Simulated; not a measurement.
# The self-interstitial Zn_i (6-fold void) in ZnO (P6_3mc) at charge +2, part 2 of 2

Wanted: the geometry of Zn_i (6-fold void) at charge +2 in ZnO (P6_3mc), and the states that it brings. We take a cell of 72 host atoms with 1 Zn put in.

Plane-wave PAW DFT, r2SCAN and PBEsol; relaxation and single points of a defect supercell at fixed charge in a uniform background.

So far: Starting point; Relaxing the atoms, r2SCAN.

## Step 3: Levels and charges at this geometry

Level of this step: plane-wave PAW DFT, r2SCAN; single point of a charged defect supercell on the structure relaxed with r2SCAN; PAW set soft_1.

Defect states can disperse in a cell of this size, so the energy is taken again at a 2×2×2 shifted mesh, on the relaxed structure. This run also reports how far each state near the gap is spread.

The sampling is now a 2×2×2 shifted mesh.

Input file qp2.point/input.yaml:

```yaml
crystal:
  checkpoint: "../qp2.relax.run"
  host: checkpoint
total_charge: 2
basis:
  ecutwfc: 500
  xc_grid: 2
hamiltonian:
  xc: r2scan
  pseudopotentials: { kind: paw, paw: { folder: soft_1 } }
kpoints:
  mp_grid: { grid: [2, 2, 2], shift: [0.5, 0.5, 0.5] }
scf:
  occupations: { method: fermi_dirac, width: 0.01 }
  max_iter: 60
output:
  forces: true
  eigenvalues: true
  charged_corrections:
    epsilon: [5.3, 5.3, 5.34]
    static_epsilon: [10.07, 10.07, 10.93]
    defect_position: [0.666667, 0.666667, 0.095078]
  eigenstates: { localisation: true }
  populations: true
  band_densities: [{ bands: [v1, v1] }, { bands: [c1, c1] }]
  write_density: true
  write_potential: true
  volumetric_format: npy
checkpoint:
  read: "../qp2.relax.run"
  write: "../qp2.point.run"
  compress: false
  write_wavefunctions: false
  write_every: 100000
```

Started as:

```bash
dft run input.yaml --threads 4 --pin off --max-ram 15073MiB --backend cpu --events-out ev --progress --plain --runs-dir out
```

Numbers of over 12 decimals in the logs are rounded to 6 here.

The log of the run:

```text
[...]
crystal.checkpoint: the structure is that of <dir>, a `relax` run, at its step 6: its result, under r2scan at a charge of 2 e; 73 atoms read, 0 with a starting moment; crystal.structure_sha256 for this input is
[...]
Crystal: 73 atoms, lattice volume = 850.248 Å³
Basis set: ecut = 500 eV, 21561 PW (Γ), exchange–correlation on 144×144×160 points (8 copies of the dense FFT grid, shifted against one another)
Bands: 402, of which v1, the nominal top of the filled ones, is band 329 counted from 1 (328 counted from 0)
Symmetry: 1 space group operations
[...]
k-points: 4 of 8 (time reversal used)
[...]
SCF iter   8: F=-143558.371766 eV  HF=-143558.371766 eV  |F-HF|=1.19e-9  |Δ(HF+E_count)|=   1.27e-8  Δρ=6.81e-7  dr2=5.09e-9  dr2_τ=1.18e-10  ethr=1.52e-11  ⟨swp⟩=8.0  Hψ=9390  notcnv=0
SCF 1 converged in 8 iterations: F = -143558.371766 eV  dr2 = 5.09e-9
[...]
SCF converged after 8 iterations
Free energy (F): -143558.371766 eV
[...]
Internal energy: -143558.371766 eV  (E = F + TS)
E sigma→0 (E₀):  -143558.371766 eV
Fermi energy:    8.083570 eV
[...]
--- Forces (eV/Å), atoms counted from 1 ---
  atom   1  Zn    -0.01574888     0.00945661     0.00677944
  atom   2  Zn     0.01155842    -0.00370012     0.01261992
  [... 31 atoms left out ...]
  atom  34  Zn     0.00705393    -0.00225498     0.01171766
  [... 1 atom left out ...]
  atom  36  O      0.01224886     0.00741880    -0.01447586
  [... 2 atoms left out ...]
  atom  39  O      0.00175952    -0.00408814    -0.01375554
  [... 7 atoms left out ...]
  atom  47  O      0.00660762    -0.00452015     0.01035137
  [... 10 atoms left out ...]
  atom  58  Zn    -0.00102545     0.00252168     0.01124051
  [... 1 atom left out ...]
  atom  60  O     -0.01329144     0.00940665    -0.02471163
  [... 5 atoms left out ...]
  atom  66  Zn     0.00637366    -0.00519003     0.01196615
  [... 1 atom left out ...]
  atom  68  O      0.00089066    -0.01581043    -0.01373254
  [... 2 atoms left out ...]
  atom  71  O      0.00366142     0.00045529    -0.01347388
  [... 1 atom left out ...]
  atom  73  Zn    -0.00572626     0.00139457    -0.00037746
  max |Σ_I F_I| component: 9.09e-3 eV/Å
[...]
F Makov-Payne    = n/a  (the rows are of the electrons' constant alone; dft place-levels tells what screens the charge)
[...]
--- Band table (eV) ---
[...]
[... further k-points left out ...]
--- Löwdin populations: 73 sites ---
  site symbol       q [e]
     0     Zn     10.5113
     1     Zn     10.5058
  [... 31 atoms left out ...]
    33     Zn     10.5388
  [... 1 atom left out ...]
    35      O      7.2973
  [... 2 atoms left out ...]
    38      O      7.2926
  [... 7 atoms left out ...]
    46      O      7.2930
  [... 10 atoms left out ...]
    57     Zn     10.5399
  [... 1 atom left out ...]
    59      O      7.2979
  [... 5 atoms left out ...]
    65     Zn     10.5390
  [... 1 atom left out ...]
    67      O      7.2973
  [... 2 atoms left out ...]
    70      O      7.2926
  [... 1 atom left out ...]
    72     Zn     10.5752
  spilling = 0.009059 (of n_electrons = 658.000000)
--- Band densities, each state counted as filled ---
  window                                       electrons  max residual (eV)  cut levels
  bands: [v1, v1]                               2.000000             2.3e-9           0
  bands: [c1, c1]                               2.000000             7.8e-5           0
```

It took 2.9 min on 4 threads of Arm Neoverse V2, shared host; peak memory 7.5 GiB; 11 min of CPU time.

Under r2SCAN at a 2×2×2 shifted mesh the largest force component on this structure is 0.02 eV/Å.

States next to the filling edge at the first k-point, on the run's own zero (eigenstates.tsv). The participation number counts the atoms that a state is spread over, of 73; bands count from 0.

| spin | band | energy (eV) | occupation | participation | largest share on | share |
| --- | --- | --- | --- | --- | --- | --- |
| both | 323 | 6.687 | 2.00 | 51.6 | O19 | 0.04 |
| both | 324 | 6.755 | 2.00 | 50.6 | O16 | 0.05 |
| both | 325 | 6.768 | 2.00 | 52.4 | O27 | 0.05 |
| both | 326 | 6.781 | 2.00 | 48.2 | O48 | 0.05 |
| both | 327 | 6.905 | 2.00 | 51.2 | O3 | 0.04 |
| both | 328 | 7.000 | 2.00 | 45.9 | O8 | 0.05 |
| both | 329 | 9.623 | 0.00 | 66.0 | Zn73 | 0.03 |
| both | 330 | 10.418 | 0.00 | 53.7 | Zn73 | 0.05 |
| both | 331 | 10.612 | 0.00 | 60.2 | Zn57 | 0.03 |
| both | 332 | 10.826 | 0.00 | 66.3 | Zn69 | 0.02 |
| both | 333 | 11.410 | 0.00 | 57.1 | O8 | 0.03 |

Under r2SCAN at the first k-point of a 2×2×2 shifted mesh, the highest filled state is spread over 46 of 73 atoms, and the lowest empty one, 2.62 eV above it, is spread over 66 of 73 atoms.

Valence electrons by atom (Löwdin), nearest atoms first, with the excess over far atoms of the same element, which can also hold differences between inequivalent host sites (the log counts sites from 0):

| atom | distance from the centre (Å) | electrons | excess |
| --- | --- | --- | --- |
| Zn73 | 0.06 | 10.575 | 0.065 |
| O68 | 2.02 | 7.297 | -0.007 |
| O36 | 2.03 | 7.297 | -0.007 |
| O60 | 2.03 | 7.298 | -0.007 |
| O71 | 2.36 | 7.293 | -0.012 |
| O39 | 2.37 | 7.293 | -0.012 |
| O47 | 2.38 | 7.293 | -0.011 |
| Zn66 | 2.39 | 10.539 | 0.029 |

Smooth density of the highest filled band in the ac plane at fractional y = 0.667, through the centre, with atoms of Zn within 0.45 Å of it.

Values in units of 1e-3 Å⁻³, 13 rows by 16 columns, each cell a mean:
```
0.0 0.5 1.6 1.3 0.3 0.0 0.1 0.4 0.7 0.3 0.0 0.1 0.5 0.6 0.2 0.0
0.0 0.1 0.5 0.4 0.1 0.0 0.0 0.1 0.2 0.1 0.0 0.0 0.1 0.1 0.0 0.0
0.0 0.3 0.4 0.4 0.2 0.0 0.1 0.3 0.2 0.2 0.0 0.1 0.3 0.2 0.2 0.0
0.1 1.3 3.5 2.7 0.6 0.0 0.5 1.9 2.2 0.8 0.1 0.2 1.3 2.3 1.3 0.1
0.1 1.3 4.2 3.1 0.5 0.0 0.3 1.4 1.8 0.5 0.0 0.2 1.0 1.9 0.9 0.1
0.0 0.1 0.2 0.2 0.1 0.0 0.0 0.1 0.1 0.1 0.0 0.0 0.1 0.1 0.1 0.0
0.1 0.7 1.6 1.5 0.4 0.0 0.2 0.9 1.1 0.5 0.1 0.1 0.7 1.1 0.7 0.1
0.1 1.0 3.3 2.7 0.6 0.1 0.3 1.4 1.8 0.7 0.1 0.1 1.1 2.0 0.9 0.1
0.0 0.1 0.3 0.3 0.1 0.0 0.0 0.1 0.2 0.1 0.0 0.0 0.1 0.2 0.1 0.0
0.0 0.1 0.3 0.2 0.1 0.0 0.0 0.1 0.1 0.0 0.0 0.0 0.1 0.1 0.0 0.0
0.1 0.4 1.3 0.9 0.2 0.0 0.1 0.3 0.4 0.1 0.0 0.1 0.3 0.5 0.2 0.0
0.0 0.1 0.2 0.2 0.0 0.0 0.0 0.1 0.1 0.1 1.3 0.7 0.1 0.1 0.1 0.0
0.0 0.2 0.3 0.3 0.1 0.0 0.0 0.1 0.1 0.1 0.1 0.1 0.1 0.1 0.1 0.0
```
Columns run along a (9.7 Å), rows up along c (10.4 Å). Atoms in or near the plane, at fractional coordinates: Zn at (0.67, 0.10).

Smooth density of the lowest empty band in the ac plane at fractional y = 0.667, through the centre, with atoms of Zn within 0.45 Å of it.

Ten steps, logarithmic in the rise over the least value, from '_' (0.04 × 1e-2 Å⁻³) to '@' (1.83 × 1e-2 Å⁻³), each cell a mean:
```
++++--::__..--==++++++++::..::==**####**++::::..==++**
++==--......::==++++++==--....::==++++++--..::::==++++
++==--::..::--==++++++++==--::--==++++==--::::--++++++
++++====----====++++++++++++====++++++++++====++++++++
++++++========++++++++++++++++++++++++++++++++++++++++
++++==--::--====++++++++==----==++++++++++==----==++++
====--::__..::--======--::____::--======--::____::--==
----::........::------::..____..----==--::..____..----
----::......::----==----::::::----======--::::::----==
====----::----====================++++++==============
++======--======++++++++++==++++++++++++++++====++++++
======--::--============------====++++====------====++
==----..____::--======--..__..::--====--::..__..::--==
----::______..--------::______..----==--::______..----
====--::....::--======--::::::--========--::::::--====
++++====----====++++++++++++++++++++++++++++++++++++++
**++++++====++++++******++++++**************++++******
**++++==----==++++****++++====++**********++====++****
++++==::....--==++++++==--....--++**##**++--..::--++++
++==--......::--==++==--..::::--********++::::..::====
++==--::..::--====++====::..--++**++--++**++::..--==++
++++====--====++++++++++====**####%%@@##%%##++====++++
**++++++====++++******++++++**%%%%%%%%%%%%##**++++****
**++++==----==++******++====++##%%%%%%%%##**====++****
```
Columns run along a (9.7 Å), rows up along c (10.4 Å). Atoms in or near the plane, at fractional coordinates: Zn at (0.67, 0.10).

Valence density in the ac plane at fractional y = 0.667, through the centre, with atoms of Zn within 0.45 Å of it. It is the smooth field of the valence electrons, not physical close to the nuclei.

Values in e/Å³, 13 rows by 16 columns, each cell a mean:
```
 0  0  1  0  0  0  0  0  1  0  0  0  0  1  0  0
 0  0  0  0  0  0  0  0  0  0  0  0  0  0  0  0
 0  0  0  0  0  0  0  0  0  0  0  0  0  0  0  0
 0  0  1  0  0  0  0  0  1  0  0  0  0  1  0  0
 0  0  0  0  0  0  0  0  0  0  0  0  0  0  0  0
 0  0  0  0  0  0  0  0  0  0  0  0  0  0  0  0
 0  0  0  0  0  0  0  0  0  0  0  0  0  1  0  0
 0  0  0  0  0  0  0  0  0  0  0  0  0  0  0  0
 0  0  0  0  0  0  0  0  0  0  0  0  0  0  0  0
 0  0  0  0  0  0  0  0  0  0  0  0  0  0  0  0
 0  0  0  0  0  0  0  0  0  0  1  1  0  0  0  0
 0  0  0  0  0  0  0  0  0  1 16  9  0  0  0  0
 0  0  0  0  0  0  0  0  0  0  2  1  0  0  0  0
```
Columns run along a (9.7 Å), rows up along c (10.4 Å). Atoms in or near the plane, at fractional coordinates: Zn at (0.67, 0.10).

## Step 4: Single point, PBEsol

PBEsol on the same structure is run to see how far the result rests on the functional, though not on the errors that semilocal functionals share; the sampling changes too, to one point at (¼, ¼, ¼), so differences hold both changes.

The sampling is now one point at (¼, ¼, ¼).

Input file qp2.pbesol/input.yaml:

```yaml
crystal:
  checkpoint: "../qp2.relax.run"
  host: checkpoint
total_charge: 2
basis:
  ecutwfc: 420
  xc_grid: 2
hamiltonian:
  xc: pbesol
  pseudopotentials: { kind: paw, paw: { folder: soft_1 }, xc_functional: pbe }
kpoints:
  mp_grid: { grid: [1, 1, 1], shift: [0.25, 0.25, 0.25] }
scf:
  occupations: { method: fermi_dirac, width: 0.01 }
  max_iter: 60
output:
  forces: true
  eigenvalues: true
  charged_corrections:
    epsilon: [5.3, 5.3, 5.34]
    static_epsilon: [10.07, 10.07, 10.93]
    defect_position: [0.666667, 0.666667, 0.095078]
checkpoint:
  write: "../qp2.pbesol.run"
  compress: false
  write_wavefunctions: false
  write_every: 100000
```

The log of the run:

```text
[...]
Crystal: 73 atoms, lattice volume = 850.248 Å³
Basis set: ecut = 420 eV, 16571 PW (Γ), exchange–correlation on 144×144×144 points (8 copies of the dense FFT grid, shifted against one another)
Bands: 402, of which v1, the nominal top of the filled ones, is band 329 counted from 1 (328 counted from 0)
Symmetry: 1 space group operations
[...]
k-points: 1
[...]
SCF iter   1: F=—  HF=-141635.865162 eV  |F-HF|=—  |Δ(HF+E_count)|=         —  Δρ=1.23e-1  dr2=6.91e1  ethr=3.10e-3  ⟨swp⟩=7.0  Hψ=1721  notcnv=0  defer=7
[...]
SCF iter   5: F=—  HF=-141613.473911 eV  |F-HF|=—  |Δ(HF+E_count)|=   1.83e-1  Δρ=2.05e-3  dr2=4.71e-2  ethr=5.25e-5  ⟨swp⟩=2.0  Hψ=727  notcnv=0  defer=46
[...]
Fermi energy:    8.285373 eV
[...]
--- Forces (eV/Å), atoms counted from 1 ---
  atom   1  Zn    -0.00213983     0.00187260     0.00930208
  atom   2  Zn     0.00716749    -0.00264584     0.01591915
  [... 31 atoms left out ...]
  atom  34  Zn     0.02970845     0.02073014     0.04456673
  [... 1 atom left out ...]
  atom  36  O     -0.07018337    -0.03695454     0.03978909
  [... 2 atoms left out ...]
  atom  39  O      0.00003505    -0.09259093    -0.05353463
  [... 7 atoms left out ...]
  atom  47  O     -0.07947708     0.04479084    -0.05529809
  [... 10 atoms left out ...]
  atom  58  Zn    -0.03158739     0.01841784     0.04447665
  [... 1 atom left out ...]
  atom  60  O      0.06907229    -0.04077547     0.03972699
  [... 5 atoms left out ...]
  atom  66  Zn    -0.00292388    -0.03497268     0.04586263
  [... 1 atom left out ...]
  atom  68  O     -0.00201507     0.08131563     0.03883071
  [... 2 atoms left out ...]
  atom  71  O      0.08098186     0.04567927    -0.05194859
  [... 1 atom left out ...]
  atom  73  Zn    -0.00052615     0.00008307    -0.02927666
  max |Σ_I F_I| component: 7.56e-5 eV/Å
[...]
--- Band table (eV) ---
[...]
[key lines of the parts left out:]
SCF converged after 12 iterations
Free energy (F): -141613.476417 eV
```

It took 33 s on 4 threads; peak memory 2 GiB; 2.1 min of CPU time.

Under PBEsol at one point at (¼, ¼, ¼) the largest force component on this structure is 0.09 eV/Å. Filled and empty levels lie 2.17 eV apart, against 2.62 eV under r2SCAN at the same k-points.

From the caveats of place-levels on the r2SCAN run of this state at a 2×2×2 shifted mesh, each cut to its opening words:

- charge +2: it parts from the run at its places by a charge that spreads by about 2.9 Å along one vector (1.5 Å or more is wide), by its potential at epsilon [5.3, 5.3, [...]
- charge +2: its displacements don't fall off away from the defect: farther atoms stand 0.046 Å off the host's places

## Step 5: Outcome

```json
{"charge": "+2", "total moment": "none, the run has no spin polarisation", "energy gained in the first finished relaxation of this state as set up": "4.12 eV, from the start as set up", "largest displacement from the places given at the start (r2SCAN)": "0.30 Å", "neighbours of Zn73 (r2SCAN)": "O 2.00, O 2.00, O 2.00, O 2.39, O 2.40, Zn 2.42, Zn 2.43, Zn 2.43, O 2.43 Å", "highest filled state at the first k-point": "spread over 46 of 73 atoms", "lowest empty state at the first k-point": "2.62 eV above it, spread over 66 of 73 atoms"}
```

**Reading.** At charge +2 the cell relaxes by 4.12 eV from its start (a figure that depends in part on that start) in its first finished relaxation; after the last one (r2SCAN) atoms stand up to 0.30 Å from the places given at the start; at the first k-point the highest filled state is spread over 46 of 73 atoms and the lowest empty one lies 2.62 eV above it. place-levels (r2SCAN) holds charge +2 at 0 μB, and puts (+2/+1) at 1.28 eV (with band filling) above the valence top, with a gap of 1.23 eV. The energy fell by 4.119 eV from the randomly displaced start; against the sites as typed, Zn58 ends farthest off, by 0.30 Å, once the mean shift is taken out. Against a neutral run at the same places, place-levels reads the difference in charge as wide (2.94 Å where it is widest against the cell, wide from 1.46 Å); the carrier so read can be that of either run. Limits: r2SCAN makes the gap too small and tends to spread out bound carriers.

[Logs are printed without paths, hosts, clocks, repeated set-up lines and the standing remarks that a program may print on its own settings, such as how far it seeks lower states.]

[Hosts, paths, dates, database ids (printed as entryN), source tags and the programs' standing remarks are cut or masked in the printed files.]

[A defect's name tells the site on which it was built; relaxed atoms can leave that site.]

[For some hosts the program warned that the k-mesh of the response run may be too coarse for force constants and the static dielectric constant; such warnings are not shown here.]
